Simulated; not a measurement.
## Dielectric function and optical constants of MoSe2: ground state and bands

DFT, PBE, plane-wave PAW, default files, scalar-relativistic, ground state.

The self-consistent density comes first; it also tells whether there is a gap, which decides the occupations and the need for a Drude term.

The database entry behind the starting cell has ideal inner coordinates that were not refined, so it need not match the best structure at ambient conditions.

The input, input.yaml:

```yaml
crystal:
  lattice:
    - [3.288, 0.0, 0.0]
    - [-1.644, 2.8474915276, 0.0]
    - [0.0, 0.0, 12.9]
  atoms:
    - { symbol: Mo, position: [0.6666666667, 0.3333333333, 0.75] }
    - { symbol: Mo, position: [0.3333333333, 0.6666666667, 0.25] }
    - { symbol: Se, position: [0.6666666667, 0.3333333333, 0.375] }
    - { symbol: Se, position: [0.3333333333, 0.6666666667, 0.875] }
    - { symbol: Se, position: [0.6666666667, 0.3333333333, 0.125] }
    - { symbol: Se, position: [0.3333333333, 0.6666666667, 0.625] }
kpoints:
  mp_grid: { grid: [8, 8, 2] }
  band_path:
    path:
      - [[0.0, 0.0, 0.0], [0.5, 0.0, 0.0], [0.33333333, 0.33333333, 0.0], [0.0, 0.0, 0.0], [0.0, 0.0, 0.5], [0.5, 0.0, 0.5], [0.33333333, 0.33333333, 0.5], [0.0, 0.0, 0.5]]
      - [[0.5, 0.0, 0.5], [0.5, 0.0, 0.0]]
      - [[0.33333333, 0.33333333, 0.0], [0.33333333, 0.33333333, 0.5]]
    npoints: 5
scf:
  occupations: { method: fermi_dirac, width: 0.05 }
  n_extra_bands: 10
hamiltonian:
  xc: pbe
  pseudopotentials: { kind: paw }
output:
  forces: true
  stress: true
  populations: true
  write_bands: true
```

On the command line:

```
$ dft run input.yaml --threads 4 --pin off --max-ram 8192MiB --backend cpu --events-out ev --progress --plain --runs-dir out
```

**Question.** What does this run give for the electronic bands?

The 92 valence electrons fill 46 bands exactly, which allows a gap.

Numbers from this step:

```
volume                       : 120.8 Å³
gap on the path              : 0.8800 eV
least direct gap on the path : 1.377 eV
```

The electronic bands at the labelled points (eV, zero at the Fermi level; v1 is the highest filled band, c1 the lowest empty one):

| point | v4 | v3 | v2 | v1 | c1 | c2 | c3 | c4 |
| --- | --- | --- | --- | --- | --- | --- | --- | --- |
| Γ | -2.23 | -1.48 | -1.28 | -0.40 | 2.00 | 2.00 | 2.06 | 2.06 |
| 0.40 of the way | -2.30 | -1.58 | -1.43 | -1.34 | 0.97 | 1.44 | 1.57 | 1.70 |
| M | -1.80 | -1.73 | -1.62 | -1.61 | 0.96 | 1.01 | 1.33 | 1.59 |
| 0.40 of the way | -2.79 | -2.53 | -1.39 | -1.22 | 0.92 | 1.04 | 1.49 | 1.73 |
| K | -2.87 | -2.87 | -1.06 | -0.89 | 0.48 | 0.48 | 1.36 | 2.27 |
| 0.60 of the way | -1.95 | -1.63 | -1.52 | -1.40 | 0.72 | 1.22 | 1.40 | 1.45 |
| Γ | -2.23 | -1.48 | -1.28 | -0.40 | 2.00 | 2.00 | 2.06 | 2.06 |
| 0.60 of the way | -2.24 | -2.18 | -0.82 | -0.47 | 2.01 | 2.01 | 2.04 | 2.04 |
| A | -2.25 | -2.25 | -0.60 | -0.60 | 2.02 | 2.02 | 2.02 | 2.02 |
| 0.40 of the way | -2.06 | -2.06 | -1.34 | -1.34 | 1.22 | 1.22 | 1.67 | 1.67 |
| L | -1.71 | -1.71 | -1.66 | -1.66 | 0.98 | 0.98 | 1.47 | 1.47 |
| 0.40 of the way | -2.73 | -2.73 | -1.30 | -1.30 | 0.98 | 0.98 | 1.60 | 1.60 |
| H | -3.01 | -3.01 | -0.99 | -0.99 | 0.49 | 0.49 | 1.81 | 1.81 |
| 0.40 of the way | -2.11 | -2.11 | -1.66 | -1.66 | 0.80 | 0.80 | 1.34 | 1.34 |
| A | -2.25 | -2.25 | -0.60 | -0.60 | 2.02 | 2.02 | 2.02 | 2.02 |
| jump to L | -1.71 | -1.71 | -1.66 | -1.66 | 0.98 | 0.98 | 1.47 | 1.47 |
| 0.40 of the way | -1.76 | -1.70 | -1.65 | -1.64 | 0.97 | 1.00 | 1.39 | 1.54 |
| M | -1.80 | -1.73 | -1.62 | -1.61 | 0.96 | 1.01 | 1.33 | 1.59 |
| jump to K | -2.87 | -2.87 | -1.06 | -0.89 | 0.48 | 0.48 | 1.36 | 2.27 |
| 0.40 of the way | -2.91 | -2.91 | -1.05 | -0.91 | 0.48 | 0.48 | 1.44 | 2.24 |
| H | -3.01 | -3.01 | -0.99 | -0.99 | 0.49 | 0.49 | 1.81 | 1.81 |

Cost of the run (SCF and bands, PBE, MoSe2, 6 atoms, k-mesh 8×8×2, cutoff 420 eV): 12 s of wall time on 4 threads of Intel Xeon at 2.50GHz (Skylake/Cascade Lake), shared host.

[Logs are printed without paths, hosts, clocks, repeated set-up lines and the standing remarks that a program may print on its own settings, such as how far it seeks lower states.]

[Hosts, paths, dates, database ids (printed as entryN), source tags and the programs' standing remarks are cut or masked in the printed files.]
